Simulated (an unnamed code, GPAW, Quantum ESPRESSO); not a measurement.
# Bilayer H-WS2: surface electronic structure, part 2 of 9

How far below the vacuum do the levels of bilayer H-WS2 lie, and where along the normal do they sit?

From the literature, measured:
- Band energy, interlayer splitting of the top valence bands at Gamma in bilayer WS2: 0.66 eV (nanoARPES, EDC fit; CVD bilayer WS2 on bilayer graphene/SiC; 300 K; Spectrum from mixed area containing both bilayer and single-layer WS2). “Nanoscale mapping of quasiparticle band alignment”, 2019, pmc:6650412.
- Band energy, bright A exciton (X0) minus spin-forbidden dark exciton (D1) energy splitting; dark state lies lower: 37 meV (photoluminescence with high and low numerical aperture objectives; exfoliated bilayer encapsulated in hBN; 4 K; Bright-dark exciton splitting from PL lines, includes exciton binding and exchange differences, not a bare band splitting; hBN-encapsulated bilayer). “Quantum interference between dark-excitons and zone-edged acoustic phonons in few-layer WS2”, 2023, pmc:9816112.
- Band energy, direct minus indirect gap in bilayer: 300 meV (photoluminescence; exfoliated bilayer from CVT-grown crystal; Difference of direct and indirect PL emission peaks; exciton binding and phonon energies not removed). “Evolution of Electronic Structure in Atomically Thin Sheets of WS2 and WSe2”, 2012, arxiv:1212.5415.

unnamed code, Quantum ESPRESSO 7.5 and GPAW 26.7.0; DFT, PBEsol, plane-wave PAW, default files, scalar-relativistic (the session's first sound run).

So far, gap on the k-mesh (eV): step 2 (relaxing the atoms) 1.19.

## 3. Bands by layer

The main run: bands along the zone's path, each state's share in the top and middle regions, the DOS and the planar potential.

input.yaml reads:

```yaml
crystal:
  lattice:
    - [3.1218596821, 0.0, 0.0]
    - [-1.560929841, 2.7036097917, 0.0]
    - [0.0, 0.0, 24.2936903333]
  atoms:
    - { symbol: S, position: [0.6666666667, 0.3333333333, 0.6850850067] }
    - { symbol: W, position: [0.3333333333, 0.6666666667, 0.6203504754] }
    - { symbol: S, position: [0.6666666667, 0.3333333333, 0.5557948066] }
    - { symbol: S, position: [0.0, 0.0, 0.4437276914] }
    - { symbol: W, position: [0.6666666667, 0.3333333333, 0.3790952119] }
    - { symbol: S, position: [0.0, 0.0, 0.314399232] }
kpoints:
  mp_grid: { grid: [12, 12, 1] }
scf:
  occupations: { method: fermi_dirac, width: 0.02 }
  n_extra_bands: 8
hamiltonian:
  xc: pbesol
  pseudopotentials: { kind: paw }
output:
  forces: true
  write_potential: true
  volumetric_format: []
  efg: { contact_densities: true }
  dos:
    projected: true
    de: 0.05
    e_range: [-30, 12]
    method: { smearing: { sigma: 0.12, scheme: gaussian } }
  eigenstates:
    kpoints:
      - [0.33333333, 0.33333333, 0.0]
      - [0.31666667, 0.31666667, 0.0]
      - [0.3, 0.3, 0.0]
      - [0.28333333, 0.28333333, 0.0]
      - [0.26666667, 0.26666667, 0.0]
      - [0.25, 0.25, 0.0]
      # [... 40 more points ...]
      - [0.36666667, 0.26666667, 0.0]
      - [0.35, 0.3, 0.0]
    e_range: [-8.0, 6.0]
    unfold:
      supercell_matrix: [[1, 0, 0], [0, 1, 0], [0, 0, 1]]
      layers:
        axis: 3
        edges: [0.149747, 0.412178, 0.412278, 0.587972, 0.588072, 0.849737]
```

Started as:

```console
$ dft run input.yaml --threads 8 --pin off --max-ram 14336MiB --backend cpu --events-out ev --progress --plain --runs-dir out
```

Numbers of over 12 decimals in the logs are rounded to 6 here.

The program printed:

```text
[...]
W: output.efg is read without spin–orbit coupling, which moves field gradients at and beside such atoms by some per cent and up to a factor of two; PAW files take it under magnetization.noncollinear and magnetization.spin_orbit
[...]
Crystal: 6 atoms, lattice volume = 205.046 Å³
Basis set: ecut = 420 eV, 3969 PW (Γ), exchange–correlation on 48×48×360 points (8 copies of the dense FFT grid, shifted against one another)
Bands: 34, of which v1, the nominal top of the filled ones, is band 26 counted from 1 (25 counted from 0)
Symmetry: 6 space group operations
[...]
k-points: 19 of 144 (time reversal used)
[...]
SCF iter   1: F=—  HF=-24058.090101 eV  |F-HF|=—  |Δ(HF+E_count)|=         —  Δρ=6.23e-3  dr2=1.48e-1  ethr=1.77e-3  ⟨swp⟩=10.6  Hψ=3782  notcnv=0
[...]
SCF iter  11: F=-24058.076622 eV  HF=-24058.076622 eV  |F-HF|=2.00e-8  |Δ(HF+E_count)|=   5.61e-9  Δρ=3.20e-6  dr2=1.38e-8  ethr=1.92e-10  ⟨swp⟩=18.2  Hψ=5651  notcnv=0
SCF 1 converged in 11 iterations: F = -24058.076622 eV  dr2 = 1.38e-8
[...]
NSCF: frozen V_eff on 48 k-points
[...]
SCF converged after 11 iterations
Free energy (F): -24058.076622 eV
[...]
Internal energy: -24058.076622 eV  (E = F + TS)
E sigma→0 (E₀):  -24058.076622 eV
Fermi energy:    4.119857 eV
[...]
--- Forces (eV/Å), atoms counted from 1 ---
  atom   1  S      0.00000000    -0.00000000     0.08084090
  atom   2  W     -0.00000000     0.00000000     0.10153046
  atom   3  S     -0.00000000     0.00000000     0.03193896
  atom   4  S      0.00000000    -0.00000000    -0.03099949
  atom   5  W      0.00000000     0.00000000    -0.10218030
  atom   6  S     -0.00000000    -0.00000000    -0.08113278
  max |Σ_I F_I| component: 2.25e-6 eV/Å
--- PAW observables at the nuclei: V_zz in 10²¹ V/m², potentials from the cell's mean, atoms counted from 1 ---
  atom   1  S  V_zz =    -4.764789   η = 0.0000   by run symmetry: allowed
            electrostatic potential = -1629.291514 V   contact ρ = 19703.243111 e/Å³
  atom   2  W  V_zz =   -16.808989   η = 0.0000   by run symmetry: allowed
            electrostatic potential = -14797.011812 V   contact ρ = 8810863.827181 e/Å³
  atom   3  S  V_zz =    -4.216923   η = 0.0000   by run symmetry: allowed
            electrostatic potential = -1629.257999 V   contact ρ = 19703.511018 e/Å³
  atom   4  S  V_zz =    -3.878246   η = 0.0000   by run symmetry: allowed
            electrostatic potential = -1629.149613 V   contact ρ = 19703.810145 e/Å³
  atom   5  W  V_zz =   -16.565097   η = 0.0000   by run symmetry: allowed
            electrostatic potential = -14796.905041 V   contact ρ = 8810864.607329 e/Å³
  atom   6  S  V_zz =    -4.788864   η = 0.0000   by run symmetry: allowed
            electrostatic potential = -1629.178836 V   contact ρ = 19703.260844 e/Å³
--- Band table (eV; the first three rows and the last of 19) ---
  k-point 0: bands = [... 22 lower, 1.4648, 1.4648, 2.5107, 3.5446, 5.8849, 5.8849, 5.9920, 5.9920, ... 4 higher]
  k-point 1: bands = [... 22 lower, 1.4422, 1.7960, 2.5010, 3.3419, 5.7939, 5.8174, 5.8920, 5.9233, ... 4 higher]
  k-point 2: bands = [... 22 lower, 1.3163, 1.8063, 2.3528, 2.7543, 5.2357, 5.5919, 5.6540, 5.8701, ... 4 higher]
  k-point 18: bands = [... 22 lower, 0.3783, 0.6068, 2.8837, 3.0138, 4.9319, 5.0341, 6.0367, 6.1480, ... 4 higher]
```

The job ended after 13 s (8 threads of Arm Neoverse N1, shared host; peak memory 0.82 GiB).

Numbers from this step:

| Quantity | Value |
| --- | --- |
| free energy | -24058.0766 eV |
| zero of energy | valence-band maximum |
| share of occupied states in no projected shell | 0.0131 of the occupied states in the window |

A(k,E), total over k along the path and E. Zero: valence-band maximum.

Ten even steps from '0' (0.0 eV⁻¹) to '9' (13.8 eV⁻¹), each cell a mean:
```
211013323479998532112433221012
001111124320001333333000001200
221110121000000011100000000022
000001100000000000000000000000
000000000000000000000000000000
000000000000100000000000000000
000000000011001000000000000000
221000000100000000000000000122
002210011111111111000000122100
000012321110001112211243100000
000012211125652111244311100000
001210010122122213411111121000
222001223420002342011111122222
000011002225652201210000002000
221210120142014100012211101322
124311211200000221000011122321
221111212000000022111000001112
221123220000000002222222221122
000021100000000000012100000000
211211111000000001100122221002
344221100100000100121000001343
000000001000110010001100012100
```
Columns: k along the path (Å⁻¹) from 0 to 3.17; rows upwards: E (eV) from -7.12 to 2.59.

A(k,E), top over k along the path and E. Zero: valence-band maximum.

Values in eV⁻¹, 12 rows by 16 columns, each cell a mean:
```
0.52 0.68 0.90 1.21 1.91 2.38 2.47 2.49 2.12 1.53 1.61 1.56 1.01 1.01 0.94 0.50
0.94 0.39 0.53 0.81 0.58 0.09 0.05 0.05 0.25 0.43 0.25 0.04 0.03 0.03 0.19 0.93
0.04 0.02 0.03 0.04 0.03 0.03 0.04 0.03 0.03 0.03 0.02 0.02 0.02 0.02 0.02 0.04
0.54 0.05 0.02 0.03 0.07 0.35 0.35 0.34 0.18 0.03 0.02 0.02 0.02 0.03 0.07 0.58
0.39 0.97 0.75 0.48 0.76 0.49 0.40 0.42 0.63 0.45 0.06 0.09 0.32 0.83 0.94 0.33
0.03 0.07 0.70 1.14 0.71 0.95 1.89 1.36 0.75 0.92 1.50 1.52 1.15 0.29 0.04 0.03
0.66 0.66 0.36 0.81 1.13 1.23 0.46 0.83 1.61 1.38 0.75 0.70 0.58 0.94 0.77 0.64
0.39 0.24 0.79 0.42 0.93 1.54 2.11 2.03 0.84 0.57 0.66 0.53 0.29 0.24 0.61 0.39
1.33 1.59 0.90 1.02 0.86 0.59 0.06 0.21 1.21 0.63 0.15 0.40 0.57 0.76 0.99 1.35
0.77 0.62 0.96 1.07 0.41 0.03 0.02 0.02 0.09 0.92 1.29 0.84 0.88 0.77 0.77 0.76
0.71 0.76 0.73 0.55 0.46 0.06 0.02 0.03 0.21 0.51 0.44 0.69 0.69 0.74 0.51 0.59
0.75 0.64 0.38 0.26 0.35 0.43 0.48 0.47 0.46 0.31 0.60 0.51 0.12 0.43 0.92 0.77
```
Columns: k along the path (Å⁻¹) from 0 to 3.17; rows upwards: E (eV) from -7.12 to 2.59.

A(k,E), middle over k along the path and E. Zero: valence-band maximum.

Ten even steps from '0' (0.01 eV⁻¹) to '9' (4.31 eV⁻¹), each cell a mean:
```
210001212479998531011210010012
000010013310001322221000000000
000110011000000011100000000000
000001100000000000000000000000
000000000000000000000000000000
000000000000110000000000000000
000000000021012100000000000000
110000000100000110000000000110
001100011100000111000000111000
000011221110001111211344100000
000013321124642111134311200000
001320010122122223421111221000
232001323320001242112121233332
100021013214441211210000002001
321321221132013110012221111323
124311211200000221000011222321
322211211000000022111000001113
232224220000000001222222221222
000021000000000000023200000000
311211000000000000100233321013
455422110000000000121000001454
000000001000000011002200023200
```
Columns: k along the path (Å⁻¹) from 0 to 3.17; rows upwards: E (eV) from -7.12 to 2.59.

Peaks of A(k,E) at the labelled points: for each region the eleven nearest the zero at most, each over 6 % of that point's highest, and the highest may be left out; weight and spread sum the levels within three half widths or 0.3 eV, so near peaks share levels. Peaks of the spectral function, the first 40 of 77 rows:

| point | weight on | E (eV) | A (1/eV) | weight near the peak | rms spread of levels (eV) |
| --- | --- | --- | --- | --- | --- |
| K | total | -3.96 | 11.54 | 2 | 0.016 |
| K | total | -3.16 | 6.742 | 2 | 0.114 |
| K | total | -2.94 | 6.617 | 2 | 0.114 |
| K | total | -0.66 | 7.135 | 2 | 0.065 |
| K | total | -0.52 | 7.057 | 2 | 0.065 |
| K | total | 1.4 | 7.655 | 2 | 0.051 |
| K | total | 1.48 | 7.496 | 2 | 0.051 |
| K | total | 2.5 | 7.526 | 2 | 0.056 |
| K | total | 2.6 | 7.477 | 2 | 0.056 |
| K | top | -6.62 | 3.757 | 0.597 | 0.011 |
| K | top | -6.12 | 3.355 | 0.532 | 0.021 |
| K | top | -5.34 | 4.036 | 0.639 | 0.001 |
| K | top | -4.66 | 2.929 | 0.507 | 0.042 |
| K | top | -3.94 | 5.011 | 0.864 | 0.016 |
| K | top | -2.94 | 3.451 | 0.571 | 0.045 |
| K | top | -0.52 | 5.352 | 0.853 | 0.005 |
| K | top | 1.5 | 5.56 | 0.882 | 0.001 |
| K | top | 2.6 | 3.657 | 0.594 | 0.015 |
| K | middle | -3.94 | 4.5 | 0.78 | 0.016 |
| K | middle | -3.16 | 2.312 | 0.746 | 0.114 |
| K | middle | -2.94 | 2.666 | 0.746 | 0.114 |
| K | middle | -0.66 | 1.018 | 0.284 | 0.065 |
| K | middle | -0.52 | 1.001 | 0.284 | 0.065 |
| K | middle | 1.4 | 0.864 | 0.228 | 0.051 |
| K | middle | 1.48 | 0.874 | 0.228 | 0.051 |
| K | middle | 2.5 | 2.336 | 0.602 | 0.056 |
| K | middle | 2.6 | 2.169 | 0.602 | 0.056 |
| Γ | total | -6.84 | 6.185 | 1 | 0 |
| Γ | total | -3.48 | 17.45 | 5 | 0.065 |
| Γ | total | -3.38 | 15.62 | 5 | 0.065 |
| Γ | total | -2.18 | 20.39 | 5 | 0.05 |
| Γ | total | -2.08 | 16.98 | 5 | 0.05 |
| Γ | total | -1.02 | 6.263 | 1 | 0 |
| Γ | total | 0 | 6.369 | 1 | 0 |
| Γ | total | 2.34 | 15.5 | 6 | 0.097 |
| Γ | total | 2.46 | 16.83 | 8 | 0.13 |
| Γ | total | 2.58 | 17.12 | 8 | 0.13 |
| Γ | top | -6.84 | 2.716 | 0.439 | 0 |
| Γ | top | -3.54 | 2.61 | 1.873 | 0.059 |
| Γ | top | -3.38 | 10.28 | 1.873 | 0.059 |

The DOS has structure finer than the step of the table below, so its rows give means over 1 eV, whole bins alone (the curve runs from -17.5 to 2.30 eV). Peaks (eV: height): total -13.1: 8.35, -4.9: 6.97, -4.0: 7.83, -2.7: 7.54; S 3p -6.1: 3.05, -4.9: 3.89, -4.0: 5.09, -2.6: 5.15; W 5d -4.0: 2.40, -2.8: 2.11, -1.5: 2.98, 1.8: 3.23; S 3s -13.1: 6.54; W 6p* -4.0: 0.158, -2.6: 0.193, -1.6: 0.156, 1.8: 0.269.

* holds the states left over by the projection beside any projected weight of its own. Table of DOS by E, zero at the valence-band maximum; means over each step; values in states/eV/cell:

| E (eV) | total | S 3p | W 5d | S 3s | W 6p* | W 6s |
| --- | --- | --- | --- | --- | --- | --- |
| -16 | 0.118 | 0.00272 | 3.8e-4 | 0.0664 | 1.9e-4 | 0.0479 |
| -15 | 0.905 | 0.0460 | 0.0140 | 0.547 | 0.00584 | 0.291 |
| -14 | 2.40 | 0.121 | 0.162 | 1.85 | 0.0284 | 0.227 |
| -13 | 4.58 | 0.123 | 0.734 | 3.61 | 0.0357 | 0.0713 |
| -12 | 4.1e-5 | 0 | 7.8e-6 | 3.2e-5 | 0 | 0 |
| -11 | 0 | 0 | 0 | 0 | 0 | 0 |
| -10 | 0 | 0 | 0 | 0 | 0 | 0 |
| -9 | 0 | 0 | 0 | 0 | 0 | 0 |
| -8 | 0.0801 | 0.0478 | 0.0198 | 0.00589 | 0.00104 | 0.00565 |
| -7 | 2.93 | 1.79 | 0.779 | 0.109 | 0.0478 | 0.203 |
| -6 | 3.32 | 2.10 | 0.961 | 0.119 | 0.0554 | 0.0886 |
| -5 | 4.59 | 2.69 | 1.28 | 0.352 | 0.0985 | 0.172 |
| -4 | 4.70 | 2.93 | 1.54 | 0.111 | 0.0917 | 0.0269 |
| -3 | 5.20 | 3.37 | 1.55 | 0.136 | 0.122 | 0.0251 |
| -2 | 4.36 | 2.87 | 1.25 | 0.0883 | 0.120 | 0.0310 |
| -1 | 2.69 | 0.891 | 1.65 | 0.0468 | 0.0721 | 0.0300 |
| 0 | 0.124 | 0.0488 | 0.0650 | 0.00709 | 0.00240 | 4.7e-4 |
| 1 | 0.613 | 0.224 | 0.331 | 0.0141 | 0.0355 | 0.00919 |

This run's widths, added to any smearing of the DOS itself: Gaussian 0.6 eV, Lorentzian 0.05 eV plus 0.03 an eV of depth. Table of intensity by binding energy, zero at the valence-band maximum; values in % of the maximum within 13 eV:

| binding energy (eV) | 21.2 eV | 100 eV | 1486.7 eV | 8047.8 eV |
| --- | --- | --- | --- | --- |
| -1.0 | 0.767 | 0.703 | 0.689 | 0.532 |
| -0.5 | 1.33 | 1.13 | 1.18 | 0.910 |
| 0.0 | 5.02 | 3.69 | 4.51 | 3.50 |
| 0.5 | 20.0 | 13.0 | 18.0 | 14.2 |
| 1.0 | 64.9 | 41.7 | 58.2 | 46.0 |
| 1.5 | 94.3 | 68.2 | 81.0 | 62.6 |
| 2.0 | 75.0 | 73.0 | 54.2 | 37.1 |
| 2.5 | 95.8 | 98.6 | 67.2 | 44.2 |
| 3.0 | 87.9 | 79.9 | 66.7 | 46.5 |
| 3.5 | 74.7 | 64.8 | 57.7 | 41.2 |
| 4.0 | 93.0 | 85.4 | 70.7 | 49.7 |
| 4.5 | 77.9 | 74.2 | 62.1 | 45.3 |
| 5.0 | 79.9 | 79.1 | 67.9 | 52.4 |
| 5.5 | 59.0 | 59.0 | 48.4 | 36.8 |
| 6.0 | 60.4 | 58.3 | 47.0 | 34.4 |
| 6.5 | 67.0 | 61.7 | 53.2 | 40.5 |
| 7.0 | 43.2 | 41.3 | 34.7 | 27.4 |
| 7.5 | 16.3 | 16.4 | 13.6 | 11.0 |
| 8.0 | 4.36 | 4.58 | 4.04 | 3.31 |
| 8.5 | 1.81 | 2.18 | 2.05 | 1.75 |
| 9.0 | 1.13 | 1.63 | 1.65 | 1.47 |
| 9.5 | 0.801 | 1.48 | 1.61 | 1.48 |
| 10.0 | 0.608 | 1.53 | 1.77 | 1.69 |
| 10.5 | 0.481 | 1.79 | 2.18 | 2.13 |
| 11.0 | 0.393 | 2.38 | 3.02 | 3.00 |
| 11.5 | - | 3.76 | 4.88 | 4.88 |
| 12.0 | - | 8.00 | 10.5 | 10.4 |
| 12.5 | - | 28.5 | 37.3 | 36.9 |
| 13.0 | - | 76.2 | 103 | 103 |
| 13.5 | - | 75.4 | 103 | 106 |
| 14.0 | - | 42.4 | 57.8 | 61.7 |
| 14.5 | - | 22.7 | 30.7 | 34.8 |
| 15.0 | - | 14.6 | 19.9 | 24.0 |
| 15.5 | - | 8.69 | 12.1 | 15.1 |
| 16.0 | - | 3.85 | 5.40 | 6.60 |
| 16.5 | - | 1.88 | 2.57 | 2.96 |
| 17.0 | - | 1.21 | 1.62 | 1.80 |

Maxima picked by a test of local sharpness, so broad peaks and shoulders can be missing; peaks within 0.45 eV of a curve's cut are left out. Valence peaks, by row:

| photon energy (eV) | binding energy (eV) | height (% of the maximum within 13 eV) | main shell | its share (%) |
| --- | --- | --- | --- | --- |
| 21.2 | 6.375 | 68.04 | W 5d | 53.62 |
| 21.2 | 4.975 | 79.99 | W 5d | 52.82 |
| 21.2 | 4.075 | 93.7 | W 5d | 54.04 |
| 21.2 | 2.675 | 100 | S 3p | 52.79 |
| 21.2 | 1.425 | 94.85 | W 5d | 73.11 |
| 100 | 13.22 | 84.76 | S 3s | 87.28 |
| 100 | 6.325 | 62.91 | S 3p | 71.74 |
| 100 | 4.975 | 79.26 | S 3p | 68.43 |
| 100 | 4.075 | 86.47 | S 3p | 72.62 |
| 100 | 2.575 | 100 | S 3p | 78.29 |
| 1487 | 13.22 | 115.6 | S 3s | 81.46 |
| 1487 | 6.425 | 53.74 | W 5d | 68.78 |
| 1487 | 4.975 | 67.96 | W 5d | 62.95 |
| 1487 | 4.075 | 71.35 | W 5d | 71.65 |
| 1487 | 2.725 | 72.51 | W 5d | 66.12 |
| 1487 | 1.425 | 82.48 | W 5d | 85.31 |
| 8048 | 13.27 | 116.9 | S 3s | 83.39 |
| 8048 | 6.425 | 40.7 | W 5d | 75.72 |
| 8048 | 5.025 | 52.44 | W 5d | 67.67 |
| 8048 | 4.075 | 50.26 | W 5d | 84.62 |
| 8048 | 2.775 | 49.17 | W 5d | 81.82 |
| 8048 | 1.375 | 64.32 | W 5d | 91.72 |

The planar mean, electrostatic potential oscillates, so the rows of the table below give means over windows of 1.96 Å about each position, cut where the curve ends. Its maxima inside the range that stand out by 2 % of the span (Å: eV): 8.2: -7.61, 10.1: -7.55, 12.1: 3.75, 14.2: -7.49, 15.9: -7.49. Its minima: 7.8: -9.13, 9.2: -18.8, 10.7: -9.16, 13.6: -9.07, 15.1: -18.7, 16.5: -9.02.

From the valence-band maximum. Planar mean, electrostatic potential against z; means over each step:

| z (Å) | planar mean, electrostatic potential (eV) |
| --- | --- |
| 0.98 | 5.11 |
| 2.94 | 5.10 |
| 4.90 | 5.05 |
| 6.86 | -1.31 |
| 8.82 | -13.0 |
| 10.78 | -6.43 |
| 12.74 | -1.73 |
| 14.70 | -13.0 |
| 16.66 | -6.14 |
| 18.62 | 4.79 |
| 20.58 | 5.15 |
| 22.54 | 5.14 |

The intensity has structure finer than the step of the table below, so its rows give means over 1 eV, whole bins alone (the curve runs from -17.5 to 1.40 eV). Peaks (eV: height): S K-beta -2.6: 99.9; S K-beta, E along x -4.0: 92.2; S K-beta, E along y -4.0: 92.2; S K-beta, E along z -4.9: 96.2, -2.5: 123; S L2,3 -13.3: 100.0.

Shapes are the site's partial DOS without matrix elements, which overweights lines from ligand s bands. Intensity against emission energy less the core level's binding energy, zero at the valence-band maximum; means over each step; values in % of the unpolarised maximum:

| emission energy less the core level's binding energy (eV) | S K-beta | S K-beta, E along x | S K-beta, E along y | S K-beta, E along z | S L2,3 | W L-beta5 |
| --- | --- | --- | --- | --- | --- | --- |
| -16 | 1.02 | 0.917 | 0.917 | 1.23 | 6.26 | 12.8 |
| -15 | 2.08 | 1.88 | 1.88 | 2.48 | 20.5 | 16.6 |
| -14 | 3.60 | 3.32 | 3.32 | 4.17 | 61.0 | 20.7 |
| -13 | 3.50 | 3.07 | 3.07 | 4.37 | 79.8 | 23.4 |
| -12 | 1.98 | 1.84 | 1.84 | 2.28 | 14.6 | 24.4 |
| -11 | 1.95 | 1.93 | 1.93 | 1.98 | 2.85 | 25.7 |
| -10 | 2.74 | 2.79 | 2.79 | 2.65 | 1.32 | 29.3 |
| -9 | 4.97 | 5.12 | 5.12 | 4.69 | 0.842 | 36.8 |
| -8 | 15.0 | 15.7 | 15.7 | 13.6 | 1.16 | 48.7 |
| -7 | 46.8 | 51.1 | 51.1 | 38.2 | 3.37 | 63.9 |
| -6 | 67.3 | 71.2 | 71.2 | 59.4 | 5.20 | 79.1 |
| -5 | 79.7 | 73.9 | 73.9 | 91.2 | 9.14 | 91.2 |
| -4 | 86.0 | 89.8 | 89.8 | 78.4 | 4.39 | 98.4 |
| -3 | 93.6 | 88.7 | 88.7 | 103 | 4.08 | 99.3 |
| -2 | 81.9 | 70.5 | 70.5 | 105 | 3.27 | 93.0 |
| -1 | 37.1 | 32.1 | 32.1 | 47.3 | 1.61 | 79.0 |
| 0 | 10.4 | 8.76 | 8.76 | 13.6 | 0.436 | 60.1 |

Sums over each group's atoms; left-over states aren't shared out by site. Site centres, by row:

| group | element | shell | occupied states | centre of occupied part (eV) | centre up to the window's top (eV) |
| --- | --- | --- | --- | --- | --- |
| layer 1 | S | 3s | 1.762 | -12.24 | -12.08 |
| layer 1 | S | 3p | 4.262 | -4.079 | -3.472 |
| layer 2 | W | 6s | 0.6094 | -10.12 | -9.426 |
| layer 2 | W | 5d | 4.999 | -4.44 | -2.935 |
| layer 3 | S | 3s | 1.761 | -12.27 | -12.09 |
| layer 3 | S | 3p | 4.26 | -4.223 | -3.698 |
| other layers | S | 3s | 3.526 | -12.35 | -12.14 |
| other layers | S | 3p | 8.515 | -4.253 | -3.593 |
| other layers | W | 6s | 0.6105 | -10.2 | -9.474 |
| other layers | W | 5d | 4.998 | -4.542 | -2.832 |

Recipe: projected DOS times atomic cross section and asymmetry factor (linear light, 0° from the polarisation), occupied states only, Fermi edge at 300 K, a Lorentzian width of 0.05 eV growing by 0.03 eV per eV of binding energy, and a resolution of 0.6 eV. Each atom is damped by exp[−depth/(λ cos θ)], θ = 0° from the normal, λ from the universal curve. Curves are cut 10 eV under the photon energy, above any shell that the free atom's threshold puts out of reach, or at the lower edge of the window: 11.2 eV at 21.2 eV, 17.5 eV at 100 eV, 17.5 eV at 1486.7 eV and 17.5 eV at 8047.8 eV. A star in tables and legends marks shells that hold the states left over by the projection (1.3 % of the filled ones), a stand-in for orbitals that the files don't project on. Matrix elements of the solid and inelastic losses aren't modelled, nor non-dipole terms, which matter above 3 keV.

Share of each shell in the spectrum's area (%), by photon energy:

| shell | 21.2 eV | 100 eV | 1486.7 eV | 8047.8 eV |
| --- | --- | --- | --- | --- |
| S 3s | 0.0 | 24.8 | 31.9 | 39.3 |
| S 3p | 44.0 | 54.3 | 14.2 | 2.5 |
| W 6s | 0.0 | 0.3 | 1.3 | 5.5 |
| W 5d | 55.6 | 20.6 | 52.3 | 51.9 |

Cross sections used, in Mb an electron:

| shell | 21.2 eV | 100 eV | 1486.7 eV | 8047.8 eV |
| --- | --- | --- | --- | --- |
| S 3s | - | 0.12 | 9.8e-4 | 1.5e-5 |
| S 3p | 1.1 | 0.13 | 2.5e-4 | 8.4e-7 |
| W 6s | 0.033 | 0.0091 | 2.4e-4 | 1.2e-5 |
| W 5d | 5.5 | 0.074 | 0.0015 | 1.9e-5 |

(Part 2 of 9 ends here.)

[Logs are printed without paths, hosts, clocks, repeated set-up lines and the standing remarks that a program may print on its own settings, such as how far it seeks lower states.]

[Hosts, paths, dates, database ids (printed as entryN), source tags and the programs' standing remarks are cut or masked in the printed files.]

[Maps of the electrostatic potential energy from the unnamed code leave out the sawtooth potential of an applied field or a dipole correction, so their vacuum need not be flat; work functions include it.]
